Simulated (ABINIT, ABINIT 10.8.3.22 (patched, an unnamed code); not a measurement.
## A GW run on LiBH4 (F-43m) in ABINIT, with inputs changed

Aim: change inputs of a GW run on LiBH4 (F-43m) and see what moves.

Program: ABINIT 10.8.3.22 (patched build). Level of theory: PBEsol and many-body steps on it, plane waves. Results are calculated unless marked as measured.

Most raw output is cut from this account.

## (1) Starting point

Symmetry: F-43m, No. 216, cubic system. Conventional cell: a = 5.711 Å, b = 5.711 Å, c = 5.711 Å, α = 90.00°, β = 90.00°, γ = 90.00°. Nearest to Li lie 12 H at 2.37 Å. Nearest to B lie 4 H at 1.22 Å. Nearest to H lie 1 B at 1.22 Å. Farther neighbours are not listed.

The cell and positions are those that the Materials Project relaxed with its own functionals (PBE, PBE+U or r2SCAN), kept fixed.

## (2) Screening, 4×4×4 mesh, 61 bands, screening to 141.5 eV

This step: ABINIT 10.8.3.22 (patched build); RPA screening on PBEsol, plane waves, norm-conserving pseudopotentials.

The RPA dielectric matrix is built and inverted for each q.

Contents of run.abi:

```
acell 3*1.0 Angstrom
rprim 
  0.000000000000 2.855319000000 2.855319000000
  2.855319000000 0.000000000000 2.855319000000
  2.855319000000 2.855319000000 -0.000000000000
ntypat 3
znucl 3 5 1
natom 6
typat 1 2 3 3 3 3
xred 
  0.000000000000 0.000000000000 0.000000000000
  0.500000000000 0.500000000000 0.500000000000
  0.376786667500 0.376786667500 0.376786667500
  0.869639997500 0.376786667500 0.376786667500
  0.376786667500 0.376786667500 0.869639997500
  0.376786667500 0.869639997500 0.376786667500
pp_dirpath "pseudos"
pseudos "Li.upf, B.upf, H.upf"
ecut 34
ngkpt 4 4 4
nshiftk 1
shiftk 0 0 0
kptopt 1
chksymbreak 0
istwfk *1
occopt 1
irdwfk 1
optdriver 3
nband 61
ecuteps 5.2
inclvkb 2
awtr 1
symchi 1
indata_prefix "in"
outdata_prefix "out"
tmpdata_prefix "tmp"
```

Run with:

```sh
abinit run.abi > log
```

The job ended after 15 s (1 MPI rank of Arm Neoverse V2, shared host; peak memory 0.24 GiB).

Numbers from this step:

```
ε∞ with local fields, on this mesh, along the program's q direction : 2.896
the same without local fields                                       : 3.269
plasma frequency                                                    : 17.21 eV
plane waves in the screening matrix                                 : 169
```

Local fields lower ε∞ by 11 %. On a Γ-centred mesh this coarse the value itself is usually too large, while a short band sum pulls it down.

## (3) Base

The self-energy is evaluated for the states that the input lists, and the levels follow from it, in one-shot runs by the linearised quasiparticle equation.

This step: G0W0 on PBEsol, plane waves, norm-conserving pseudopotentials.

Changes to run.abi since step 2:

```diff
@@ -27,8 +27,17 @@
 irdwfk 1
-optdriver 3
+optdriver 4
 nband 61
+gwcalctyp 0
+ecutsigx 34
+symsigma 1
+nkptgw 2
+kptgw 
+  0.0000000000 0.0000000000 0.0000000000
+  0.5000000000 0.0000000000 0.0000000000
+bdgw 
+  3 9
+  4 8
 ecuteps 5.2
-inclvkb 2
-awtr 1
-symchi 1
+irdscr 1
+ppmodel 1
 indata_prefix "in"
```

Run with:

```sh
abinit run.abi > log
```

Elapsed: 11 s, on 1 MPI rank; peak memory 0.25 GiB.

Numbers from this step:

| Property | Result |
| --- | --- |
| G0W0 gap on the points computed | 8.454 eV |
| starting gap on the mesh | 5.992 eV |
| k of the valence top | 0, 0, 0 |
| k of the conduction bottom | 0.5, 0, 0 |
| Z at the valence top | 0.797 |
| Z at the conduction bottom | 0.838 |
| least direct G0W0 gap on the computed points | 8.789 eV |

The gap on the mesh goes from 5.99 eV to 8.45 eV, a correction of +2.46 eV.

## (4) Smaller part of the screening matrix

Changes to run.abi since step 3:

```diff
@@ -39,3 +39,3 @@
   4 8
-ecuteps 5.2
+ecuteps 2.6
 irdscr 1
```

Run with:

```sh
abinit run.abi > log
```

It took 4.2 s on 1 MPI rank; peak memory 0.21 GiB.

This step gave:

```
G0W0 gap on the points computed              : 8.358 eV
starting gap on the mesh                     : 5.992 eV
k of the valence top                         : 0, 0, 0
k of the conduction bottom                   : 0.5, 0, 0
Z at the valence top                         : 0.804
Z at the conduction bottom                   : 0.839
least direct G0W0 gap on the computed points : 8.697 eV
```

## (5) Exchange cutoff of one hartree

Changes to run.abi since step 4:

```diff
@@ -30,3 +30,3 @@
 gwcalctyp 0
-ecutsigx 34
+ecutsigx 1
 symsigma 1
@@ -39,3 +39,3 @@
   4 8
-ecuteps 2.6
+ecuteps 5.2
 irdscr 1
```

Run with:

```sh
abinit run.abi > log
```

It took 2.6 s on 1 MPI rank; peak memory 0.19 GiB.

The run ended normally, though the input holds a fault or crude settings.

The fault put into this input: exchange cutoff of one hartree. It printed a gap of 7.25 eV, an artefact of the input.

## (6) The runs together

Times are wall times on 1 MPI rank of Arm Neoverse V2, shared host, good to a factor of about two. A run's time includes the screening step that it read.

```csv
run,mesh,bands,screening cutoff (eV),DFT gap (eV),gap on the mesh (eV),direct (eV),ε∞ used,time
base,4×4×4,61,141.5,5.992,8.454,8.789,2.90,26 s
smaller part of the screening matrix,4×4×4,61,70.7,5.992,8.358,8.697,2.90,19 s
```

## (7) Summary of results

- base: 8.454 eV
- smaller part of the screening matrix: 8.358 eV
- known limits: not at the basis limit; coarse k mesh

Smaller part of the screening matrix: −0.096 eV against base (keys changed: ecuteps). Bands and cutoff are finite, so the gap is not at the basis limit. The miss can reach some tenths of an eV and take either sign; the mesh is an error of its own. In the G0W0 runs levels were corrected at 2 k points alone, so a gap called «on the mesh» is the least over those, and an edge elsewhere would be missed. The 4×4×4 mesh is coarse for this cell, which bears on the long-range parts of exchange and screening.

[Paths, hosts, dates, memory and timing lines, banners, echoed tables and standing remarks are left out of the program output.]

[Logs are printed without paths, hosts, clocks, repeated set-up lines and the standing remarks that a program may print on its own settings, such as how far it seeks lower states.]

[Runs of the session that timed out or met a known fault of the program may be left out.]

[Hosts, paths, dates, database ids (printed as entryN), source tags and the programs' standing remarks are cut or masked in the printed files.]

[G0W0 gaps are taken among the corrected bands and points alone; a level outside them can change the order at an edge.]

[Where the unnamed code stands beside ABINIT at settings called matched, ABINIT's density can come from a denser mesh and the files from another edition; pairs whose starting gaps differed by over 0.03 eV were left out, so agreement reads better than it is.]
